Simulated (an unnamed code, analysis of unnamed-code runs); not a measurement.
**Charge state +1 of V_S (site 2) in SrAl2S4 (Cccm)**

Wanted: the geometry of V_S (site 2) at charge +1 in SrAl2S4 (Cccm), and the states that it brings. We take a cell of 56 host atoms with 1 S taken out.

Program: the unnamed code. Level of theory: plane-wave PAW DFT, PBEsol; relaxation and single points of a defect supercell at fixed charge in a uniform background. Results are calculated unless marked as measured.

## 1. Set-up

The cell holds 55 atoms: 8 Sr, 16 Al and 31 S. Cell: a = 14.695 Å, b = 11.978 Å, c = 11.937 Å, α = 75.8°, β = 52.2°, γ = 52.0°. It derives from SrAl2S4 (space group Cccm). Nearest the centre at fractional (0.417, 0.417, 0.833): Al12 at 2.27 Å, Al14 at 2.27 Å, Sr6 at 3.11 Å, Sr8 at 3.11 Å, S48 at 3.44 Å, S52 at 3.45 Å, S49 at 3.45 Å, S30 at 3.75 Å. The cell carries charge +1.

Known beforehand: the electronic dielectric constant, (5.15, 4.65, 4.64), and the static one, (9.32, 8.46, 7.92), from a response run on this crystal (DFPT, PBEsol) at that run's own cell.

The cell's shortest repeat is 11.8 Å.

Spin is on, and the cell's moment is fixed at 1 μB.

## 2. Relaxation, PBEsol

Random displacements of about 0.08 Å break the site symmetry at the start, so that the relaxation can reach a distorted minimum if there is one. Forces are taken at the zone centre alone. The cell holds 1 electron fewer than the neutral one, with a uniform background that keeps it neutral on the whole. The electron count is odd, so at least one spin is unpaired; this run locks the moment at 1 μB.

Input file qp1_M1.relax_smeared/input.yaml:

```yaml
crystal:
  lattice:
    - [0.0, 10.36681709, 10.41477452]
    - [5.91708563, 0.0, 10.41477452]
    - [5.91708563, 10.36681709, 0.0]
  atoms:
    - { symbol: Sr, position: [0.375, 0.875, 0.125] }
    - { symbol: Sr, position: [0.375, 0.875, 0.625] }
    - { symbol: Sr, position: [0.875, 0.375, 0.125] }
    - { symbol: Sr, position: [0.875, 0.375, 0.625] }
    - { symbol: Sr, position: [0.125, 0.625, 0.375] }
    - { symbol: Sr, position: [0.125, 0.625, 0.875] }
    - { symbol: Sr, position: [0.625, 0.125, 0.375] }
    - { symbol: Sr, position: [0.625, 0.125, 0.875] }
    - { symbol: Al, position: [0.11860939, 0.88139061, 0.11981368] }
    - { symbol: Al, position: [0.11860939, 0.88139061, 0.61981368] }
    - { symbol: Al, position: [0.61860939, 0.38139061, 0.11981368] }
    - { symbol: Al, position: [0.61860939, 0.38139061, 0.61981368] }
    - { symbol: Al, position: [0.38139061, 0.61860939, 0.38018632] }
    - { symbol: Al, position: [0.38139061, 0.61860939, 0.88018632] }
    - { symbol: Al, position: [0.88139061, 0.11860939, 0.38018632] }
    - { symbol: Al, position: [0.88139061, 0.11860939, 0.88018632] }
    - { symbol: Al, position: [0.36981368, 0.13018632, 0.36860939] }
    - { symbol: Al, position: [0.36981368, 0.13018632, 0.86860939] }
    - { symbol: Al, position: [0.86981368, 0.63018632, 0.36860939] }
    - { symbol: Al, position: [0.86981368, 0.63018632, 0.86860939] }
    - { symbol: Al, position: [0.13018632, 0.36981368, 0.13139061] }
    - { symbol: Al, position: [0.13018632, 0.36981368, 0.63139061] }
    - { symbol: Al, position: [0.63018632, 0.86981368, 0.13139061] }
    - { symbol: Al, position: [0.63018632, 0.86981368, 0.63139061] }
    - { symbol: S, position: [0.32363615, 0.67636385, 0.09106717] }
    - { symbol: S, position: [0.32363615, 0.67636385, 0.59106717] }
    - { symbol: S, position: [0.82363615, 0.17636385, 0.09106717] }
    - { symbol: S, position: [0.82363615, 0.17636385, 0.59106717] }
    - { symbol: S, position: [0.17636385, 0.82363615, 0.40893283] }
    - { symbol: S, position: [0.17636385, 0.82363615, 0.90893283] }
    - { symbol: S, position: [0.67636385, 0.32363615, 0.40893283] }
    - { symbol: S, position: [0.67636385, 0.32363615, 0.90893283] }
    - { symbol: S, position: [0.34106717, 0.15893283, 0.07363615] }
    - { symbol: S, position: [0.34106717, 0.15893283, 0.57363615] }
    - { symbol: S, position: [0.84106717, 0.65893283, 0.07363615] }
    - { symbol: S, position: [0.84106717, 0.65893283, 0.57363615] }
    - { symbol: S, position: [0.15893283, 0.34106717, 0.42636385] }
    - { symbol: S, position: [0.15893283, 0.34106717, 0.92636385] }
    - { symbol: S, position: [0.65893283, 0.84106717, 0.42636385] }
    - { symbol: S, position: [0.65893283, 0.84106717, 0.92636385] }
    - { symbol: S, position: [0.41743096, 0.91743096, 0.33256904] }
    - { symbol: S, position: [0.41743096, 0.91743096, 0.83256904] }
    - { symbol: S, position: [0.91743096, 0.41743096, 0.33256904] }
    - { symbol: S, position: [0.91743096, 0.41743096, 0.83256904] }
    - { symbol: S, position: [0.08256904, 0.08256904, 0.16743096] }
    - { symbol: S, position: [0.08256904, 0.08256904, 0.66743096] }
    - { symbol: S, position: [0.58256904, 0.58256904, 0.16743096] }
    - { symbol: S, position: [0.58256904, 0.58256904, 0.66743096] }
    - { symbol: S, position: [0.08256904, 0.58256904, 0.16743096] }
    - { symbol: S, position: [0.08256904, 0.58256904, 0.66743096] }
    - { symbol: S, position: [0.58256904, 0.08256904, 0.16743096] }
    - { symbol: S, position: [0.58256904, 0.08256904, 0.66743096] }
    - { symbol: S, position: [0.41743096, 0.41743096, 0.33256904] }
    - { symbol: S, position: [0.41743096, 0.41743096, 0.83256904] }
    - { symbol: S, position: [0.91743096, 0.91743096, 0.33256904] }
    - { symbol: S, position: [0.91743096, 0.91743096, 0.83256904] }
  supercell: [1, 1, 1]
  defects: [{ vacancy: 53 }]
total_charge: 1
basis:
  ecutwfc: 420
  xc_grid: 2
hamiltonian:
  xc: pbesol
kpoints:
  mp_grid: { grid: [1, 1, 1] }
magnetization:
  spin_polarized: true
  initial_magnetization: 1
  spin_locking: { lock_magnetization: hard }
scf:
  occupations: { method: fermi_dirac, width: 0.01 }
  max_iter: 60
output:
  forces: true
  charged_corrections: { epsilon: [5.15, 4.65, 4.64], static_epsilon: [9.32, 8.46, 7.92] }
relax:
  f_tol: 0.01
  max_steps: 80
  random_displacement: { amplitude: 0.08, seed: 7 }
checkpoint:
  write: "../qp1_M1.relax_smeared.run"
  compress: false
  write_wavefunctions: true
  write_every: 100000
```

The run is started by

```bash
> dft run input.yaml --threads 4 --pin off --max-ram 7536MiB --backend cpu --events-out ev --progress --plain --runs-dir out
```

Numbers of over 12 decimals in the logs are rounded to 6 here.

The program printed:

```text
[... repeated set-up lines and file paths are left out, and long positions are rounded to six places ...]
Engine: dft, x86_64-unknown-linux-gnu
Pseudopotentials: kind: paw
Pseudopotential: Sr, paw, valence charge 10, recommended cutoff 420 eV (normal), Sr.paw
Pseudopotential: Al, paw, valence charge 3, recommended cutoff 420 eV (normal), Al.paw
Pseudopotential: S, paw, valence charge 6, recommended cutoff 420 eV (normal), S.paw
Functional definition: PBEsol
  exchange = pbesol_x
  correlation = pbesol_c
Crystal: 55 atoms, lattice volume = 1277.713 Å³
Basis set: ecut = 420 eV, 24919 PW (Γ), exchange–correlation on 200×162×160 points (8 copies of the dense FFT grid, shifted against one another)
Bands: 212, of which v1, the nominal top of the filled ones, is band 157 counted from 1 (156 counted from 0)
Symmetry: 1 space group operations
k-points: 1
Non-local potential: Sr, projectors of the file, l = 0: 3, l = 1: 2, l = 2: 2
Non-local potential: Al, projectors of the file, l = 0: 2, l = 1: 2, l = 2: 1
Non-local potential: S, projectors of the file, l = 0: 2, l = 1: 2, l = 2: 2
PAW form: soft (Blöchl's): semilocal exchange-correlation on the pseudo side does not see the compensation charge
PAW frozen core: Sr, regenerated for the run's functional, and the local potential with it (the file was generated under x = pbe(κ = 0.804, μ = 0.219515), c = pbe(β = 0.066725))
PAW frozen core: Al, regenerated for the run's functional, and the local potential with it (the file was generated under x = pbe(κ = 0.804, μ = 0.219515), c = pbe(β = 0.066725))
PAW frozen core: S, regenerated for the run's functional, and the local potential with it (the file was generated under x = pbe(κ = 0.804, μ = 0.219515), c = pbe(β = 0.066725))
PAW one-centre angular grid: Sr, 110 points (default); XC on 64 Gauss nodes
PAW one-centre angular grid: Al, 110 points (default); XC on 64 Gauss nodes
PAW one-centre angular grid: S, 110 points (default); XC on 64 Gauss nodes
Initial density: superposition of atomic densities (chi_scale 0.1, normalization cell, long waves kept (reshape's long-wave potential 0.10 eV rms))
Starting moments: Σ|m| = 1 μB on 55 of 55 sites
Initial wavefunctions: pseudopotential atomic-orbital guess
Functional: x = pbesol(κ = 0.804, μ = 0.123457), c = pbesol(β = 0.046)
SCF iter   1: F=—  HF=-63857.172696 eV  |F-HF|=—  |Δ(HF+E_count)|=         —  Δρ=1.93e-2 (↑1.87e-2 ↓1.93e-2)  dr2=3.21e1  dr2_m=4.31e-2  M=1.000 μB ∫|m|=1.015 μB  β_m=0.30  ethr=3.10e-3  ⟨swp⟩=9.0  Hψ=2488  notcnv=0  defer=2
preconditioner: auto → Resta (q_TF=auto, 2.158 Å⁻¹)  ε∞=4.2  [insulator: Δε(μ)=1.332 eV  Ē_g=9.152 eV  σ=0.010 eV  W_gap=1.00  n_scr=192 (ndim 8)  ℏωp=16.4 eV  f_vac=0.000  D(μ)=0.00/eV (n_scr^D=0)  ε∞_Penn≈4.2]
spin=Collinear: Resta preconditioning applied to the charge; magnetization (m = ρ↑ − ρ↓) channel mixes plain (no charge-response kernel on spin).
SCF iter   2: F=—  HF=-63851.137617 eV  |F-HF|=—  |Δ(HF+E_count)|=    6.04e0  Δρ=1.38e-2 (↑1.33e-2 ↓1.38e-2)  dr2=1.66e1  dr2_m=2.56e-2  M=1.000 μB ∫|m|=1.017 μB  β_m=0.65  ethr=3.10e-3  ⟨swp⟩=4.0  Hψ=800  notcnv=0  defer=100
SCF iter   3: F=—  HF=-63844.961936 eV  |F-HF|=—  |Δ(HF+E_count)|=    6.18e0  Δρ=2.27e-3 (↑2.26e-3 ↓2.27e-3)  dr2=3.21e-1  dr2_m=3.07e-4  M=1.000 μB ∫|m|=1.051 μB  β_m=0.82  ethr=3.10e-3  ⟨swp⟩=5.0  Hψ=916  notcnv=0  defer=99
SCF iter   4: F=—  HF=-63844.998282 eV  |F-HF|=—  |Δ(HF+E_count)|=   3.63e-2  Δρ=4.62e-4 (↑4.62e-4 ↓4.44e-4)  dr2=2.07e-2  dr2_m=2.10e-5  M=1.000 μB ∫|m|=1.059 μB  β_m=0.91  ethr=1.03e-4  ⟨swp⟩=4.5  Hψ=688  notcnv=0  defer=96
SCF iter   5: F=—  HF=-63845.015621 eV  |F-HF|=—  |Δ(HF+E_count)|=   1.73e-2  Δρ=1.60e-4 (↑1.58e-4 ↓1.60e-4)  dr2=3.50e-3  dr2_m=1.77e-6  M=1.000 μB ∫|m|=1.056 μB  β_m=0.96  ethr=6.61e-6  ⟨swp⟩=4.0  Hψ=555  notcnv=0  defer=96
SCF iter   6: F=—  HF=-63845.021048 eV  |F-HF|=—  |Δ(HF+E_count)|=   5.43e-3  Δρ=7.26e-5 (↑7.10e-5 ↓7.26e-5)  dr2=7.32e-4  dr2_m=3.46e-7  M=1.000 μB ∫|m|=1.056 μB  β_m=0.98  ethr=1.12e-6  ⟨swp⟩=4.0  Hψ=560  notcnv=0  defer=96
SCF iter   7: F=—  HF=-63845.023214 eV  |F-HF|=—  |Δ(HF+E_count)|=   2.17e-3  Δρ=2.23e-5 (↑2.19e-5 ↓2.23e-5)  dr2=5.58e-5  dr2_m=7.95e-8  M=1.000 μB ∫|m|=1.056 μB  β_m=0.99  ethr=2.34e-7  ⟨swp⟩=3.0  Hψ=730  notcnv=0  defer=96
SCF iter   8: F=—  HF=-63845.023319 eV  |F-HF|=—  |Δ(HF+E_count)|=   1.05e-4  Δρ=7.74e-6 (↑7.56e-6 ↓7.74e-6)  dr2=6.08e-6  dr2_m=4.88e-9  M=1.000 μB ∫|m|=1.055 μB  β_m=0.98  ethr=1.78e-8  ⟨swp⟩=2.0  Hψ=636  notcnv=0  defer=96
SCF iter   9: F=-63845.023326 eV  HF=-63845.023326 eV  |F-HF|=1.57e-7  |Δ(HF+E_count)|=   7.06e-6  Δρ=2.05e-6 (↑2.01e-6 ↓2.05e-6)  dr2=4.12e-7  dr2_m=7.10e-10  M=1.000 μB ∫|m|=1.055 μB  ethr=7.99e-10  ⟨swp⟩=4.0  Hψ=1299  notcnv=0
SCF 1 converged in 9 iterations: F = -63845.023326 eV  dr2 = 4.12e-7
  greatest PAW one-centre occupation: 0.986 electrons in one spin orbital (limit 2), on the Sr atom at site 5 (counted from 0), in its partial waves of l = 0
relax step   1: F+E_penalty+E_count = -63845.02332610 eV  Δ(F+E_penalty+E_count) = +0.000e0 eV  max|allowed force component| = 1.634e0 eV/Å  Δτ_max = 0.0000 Å  (9 SCF iters, dr2 threshold 2.50e-6 eV, accepted)
[... the SCF cycles and remarks between the steps are left out from here to the last step ...]
relax step   2: F+E_penalty+E_count = -63846.40500988 eV  Δ(F+E_penalty+E_count) = -1.382e0 eV  max|allowed force component| = 9.649e-1 eV/Å  Δτ_max = 0.1987 Å  (6 SCF iters, dr2 threshold 1.00e-4 eV, accepted)
relax step   3: F+E_penalty+E_count = -63846.65380392 eV  Δ(F+E_penalty+E_count) = -2.488e-1 eV  max|allowed force component| = 1.714e-1 eV/Å  Δτ_max = 0.1251 Å  (6 SCF iters, dr2 threshold 5.82e-5 eV, accepted)
relax step   4: F+E_penalty+E_count = -63846.67284472 eV  Δ(F+E_penalty+E_count) = -1.904e-2 eV  max|allowed force component| = 6.346e-2 eV/Å  Δτ_max = 0.0444 Å  (6 SCF iters, dr2 threshold 1.84e-6 eV, accepted)
relax step   5: F+E_penalty+E_count = -63846.67421935 eV  Δ(F+E_penalty+E_count) = -1.375e-3 eV  max|allowed force component| = 1.048e-2 eV/Å  Δτ_max = 0.0198 Å  (6 SCF iters, dr2 threshold 2.52e-7 eV, accepted)
SCF iter   1: F=—  HF=-63846.673134 eV  |F-HF|=—  |Δ(HF+E_count)|=         —  Δρ=5.35e-5 (↑5.18e-5 ↓5.35e-5)  dr2=1.31e-4  dr2_m=6.15e-7  M=1.000 μB ∫|m|=1.051 μB  β_m=0.30  ethr=4.52e-7  ⟨swp⟩=5.0  Hψ=966  notcnv=0  defer=97
SCF iter   2: F=—  HF=-63846.673211 eV  |F-HF|=—  |Δ(HF+E_count)|=   7.68e-5  Δρ=3.87e-5 (↑3.73e-5 ↓3.87e-5)  dr2=6.55e-5  dr2_m=3.52e-7  M=1.000 μB ∫|m|=1.051 μB  β_m=0.65  ethr=4.20e-8  ⟨swp⟩=1.0  Hψ=488  notcnv=0  defer=97
SCF iter   3: F=—  HF=-63846.674341 eV  |F-HF|=—  |Δ(HF+E_count)|=   1.13e-3  Δρ=4.88e-6 (↑4.58e-6 ↓4.88e-6)  dr2=9.85e-7  dr2_m=1.63e-8  M=1.000 μB ∫|m|=1.051 μB  β_m=0.72  ethr=2.09e-8  ⟨swp⟩=2.0  Hψ=622  notcnv=0  defer=97
iter 4 did not close the SCF: its close was put off for a magnetic moment that had not settled (scf_convergence_deferred on its scf_iter line)
SCF iter   4: F=-63846.674341 eV  HF=-63846.674341 eV  |F-HF|=2.03e-8  |Δ(HF+E_count)|=   1.11e-7  Δρ=1.19e-6 (↑1.18e-6 ↓1.19e-6)  dr2=8.29e-8  dr2_m=2.33e-9  M=1.000 μB ∫|m|=1.051 μB  β_m=0.77  ethr=3.19e-11  ⟨swp⟩=4.5  Hψ=1356  notcnv=0
SCF iter   5: F=-63846.674342 eV  HF=-63846.674342 eV  |F-HF|=4.73e-9  |Δ(HF+E_count)|=   3.52e-8  Δρ=4.00e-7 (↑3.72e-7 ↓4.00e-7)  dr2=1.01e-8  dr2_m=2.62e-10  M=1.000 μB ∫|m|=1.051 μB  ethr=2.65e-11  ⟨swp⟩=2.0  Hψ=1158  notcnv=0
SCF 6 converged in 5 iterations: F = -63846.674342 eV  dr2 = 1.01e-8
relax step   6: F+E_penalty+E_count = -63846.67434151 eV  Δ(F+E_penalty+E_count) = -1.222e-4 eV  max|allowed force component| = 1.716e-3 eV/Å  Δτ_max = 0.0046 Å  (5 SCF iters, accepted)
NSCF: frozen V_eff on 1 k-points
the band table was solved once a step of the walk had ended and its energy, with any forces and stress, was formed, with the checks that follow a solve (2153 applications of the Hamiltonian). They found nothing against the state; [...]
SCF converged after 5 iterations
Magnetization: 1.0000 μB (157.0000 up, 156.0000 down)
Absolute magnetization: 1.0538 μB (∫|ρ↑−ρ↓|, with the PAW one-centre terms)
Spin contamination: 0.0031 ħ² per cell (⟨S²⟩ above its minimum at these occupations)
Per-site moments (μB) at R_I (Å): [(0.000945571, 1.258042), (0.000528396, 1.251104), (0.0009462, 1.257938), [... 52 left out ...]
Free energy (F): -63846.674342 eV
Harris-Foulkes:  -63846.674342 eV  (|F-HF|=4.73e-9)
Internal energy: -63846.674342 eV  (E = F + TS)
E sigma→0 (E₀):  -63846.674342 eV
Fermi energy:    5.548386 (↑ 6.303793, ↓ 5.169067) eV
--- Per-component energies (eV) ---
  E_band       = -1023.453021
  E_kinetic    = 5661.235379
  E_local      = -10517.362682  (includes V_loc(G=0)·N_el)
  E_nonlocal   = 2671.764196
  E_hartree    = 3094.091143
  E_xc         = -4993.853293
  E_vxc        = -4480.712438  (∫ρ·V_xc dr)
  E_paw        = -46542.451541  (= ΣΔE_a)
  E_vpaw       = -546.558963  (= ΣTr[D̂ρ^β])
  E_aug_tail   = -0.000001  (compensation charges beyond the density's cutoff)
  E_ewald      = -13223.398973
  E_core_change = 3.301432  (= ΣΔE_core)
  E_smearing   = -0.000000  (= −TS)
  E_closure    = 0.000000  (closes the sum)
  E_deformation_potential = 12.107046  (in the stress; not in F)
  Σ components = -63846.674342   (vs F -63846.674342, Δ=0.00e0)
--- Forces (eV/Å), atoms counted from 1 ---
  atom   1  Sr    -0.00031654    -0.00010545    -0.00005427
  atom   2  Sr     0.00022642     0.00046171     0.00023506
  [... 3 atoms left out ...]
  atom   6  Sr    -0.00021238    -0.00015051    -0.00025495
  [... 1 atom left out ...]
  atom   8  Sr     0.00015337     0.00156735    -0.00033321
  [... 3 atoms left out ...]
  atom  12  Al    -0.00011282    -0.00007790     0.00135523
  [... 1 atom left out ...]
  atom  14  Al    -0.00060282     0.00009729     0.00049982
  [... 3 atoms left out ...]
  atom  18  Al    -0.00008589    -0.00029337    -0.00171573
  [... 9 atoms left out ...]
  atom  28  S     -0.00000271     0.00030173     0.00062242
  [... 1 atom left out ...]
  atom  30  S      0.00069577    -0.00008764     0.00042768
  [... 17 atoms left out ...]
  atom  48  S      0.00005727    -0.00064830    -0.00029657
  atom  49  S      0.00027122     0.00029090     0.00010445
  [... 2 atoms left out ...]
  atom  52  S     -0.00043306    -0.00001624     0.00022094
  [... 3 atoms left out ...]
  max |Σ_I F_I| component: 1.57e-5 eV/Å
--- Charged-cell corrections in eV (Makov–Payne, q = +1.000 e, ε = [9.320, 8.460, 7.920]) ---
  F (periodic)     = -63846.674342  (uncorrected; the corrections below are reported, never added to it)
  E_corr1          = +0.223219  (monopole, q²α_M/2ε̄L, of the cell on which ε is isotropic)
  F Makov-Payne    = -63846.451123  (F + E_corr1; no measured alignment; for a localised charge, not one spread in a band: unchecked)
  no potential alignment in this run, which stands beside a crystal: run the host's input off dft write-host-input, and read the two finished runs by dft place-levels (neither reads a slab, a wire or a sheet, whose cell leaves a vacuum)
--- Band table (eV) ---
  k-point 0 ↑: bands = ["-29.3112", "-29.3111", "-29.1757", "-29.1753", [... 204 left out ...] "10.4764", "10.4945", "10.5234", "10.5461"]
  k-point 0 ↓: bands = ["-29.3090", "-29.3089", "-29.1755", "-29.1750", [... 204 left out ...] "10.4838", "10.5065", "10.5367", "10.5499"]
--- Relaxed structure (6 steps of the walk, 6 accepted, 0 SCFs on fresh bases) ---
  F+E_penalty+E_count = -63846.67434151 eV   max|allowed force component| = 1.716e-3 eV/Å
  atoms:
    - { symbol: Sr, position: [0.372516, 0.877322, 0.127171] }
    - { symbol: Sr, position: [0.371634, 0.881104, 0.623118] }
    [... 3 atoms left out ...]
    - { symbol: Sr, position: [0.108223, 0.636374, 0.882411] }
    [... 1 atom left out ...]
    - { symbol: Sr, position: [0.634276, 0.110348, 0.873243] }
    [... 3 atoms left out ...]
    - { symbol: Al, position: [0.624056, 0.389800, 0.611919] }
    [... 1 atom left out ...]
    - { symbol: Al, position: [0.387717, 0.626196, 0.874503] }
    [... 3 atoms left out ...]
    - { symbol: Al, position: [0.368999, 0.131765, 0.868546] }
    [... 9 atoms left out ...]
    - { symbol: S, position: [0.815411, 0.181661, 0.595937] }
    [... 1 atom left out ...]
    - { symbol: S, position: [0.179593, 0.817501, 0.907237] }
    [... 17 atoms left out ...]
    - { symbol: S, position: [0.586660, 0.588716, 0.662453] }
    - { symbol: S, position: [0.084641, 0.583100, 0.164309] }
    [... 2 atoms left out ...]
    - { symbol: S, position: [0.581003, 0.086753, 0.668213] }
    [... 3 atoms left out ...]
```

Run time: 33 s. Hardware: 4 threads of Intel Xeon 6975P-C (Granite Rapids), shared host; peak memory 2 GiB.

Relaxation path:

```csv
step,energy less that of the first step (eV),largest force component (eV/Å)
1,0.0000,1.6341
2,-1.3817,0.9649
3,-1.6305,0.1714
4,-1.6495,0.0635
5,-1.6509,0.0105
6,-1.6510,0.0017
```

The atoms that moved most (Å, from the sites as typed, ahead of the random displacement, the mean shift of all atoms taken out):

```csv
atom,dx,dy,dz,length
Al14,0.004,0.016,0.148,0.149
Al12,-0.004,-0.016,0.147,0.148
Sr6,0.104,-0.088,-0.053,0.146
Sr8,-0.104,0.087,-0.053,0.146
S48,0.000,0.000,0.110,0.110
S30,-0.053,0.025,-0.027,0.065
S28,0.053,-0.025,-0.027,0.065
Sr2,0.018,-0.045,0.032,0.058
```

The largest force component ends at 0.0017 eV/Å, within the tolerance of 0.01 eV/Å. The energy fell by 1.65 eV, counted from the randomly displaced start.

Neighbours of the ideal centre at the end:

```csv
atom,distance (Å)
Al12,2.378
Al14,2.386
Sr8,3.240
Sr6,3.262
S52,3.407
S49,3.419
S48,3.546
S28,3.670
S30,3.689
```

(Part 1 of 2 ends here.)

[Logs are printed without paths, hosts, clocks, repeated set-up lines and the standing remarks that a program may print on its own settings, such as how far it seeks lower states.]

[Hosts, paths, dates, database ids (printed as entryN), source tags and the programs' standing remarks are cut or masked in the printed files.]

[A defect's name tells the site on which it was built; relaxed atoms can leave that site.]

[For some hosts the program warned that the k-mesh of the response run may be too coarse for force constants and the static dielectric constant; such warnings are not shown here.]
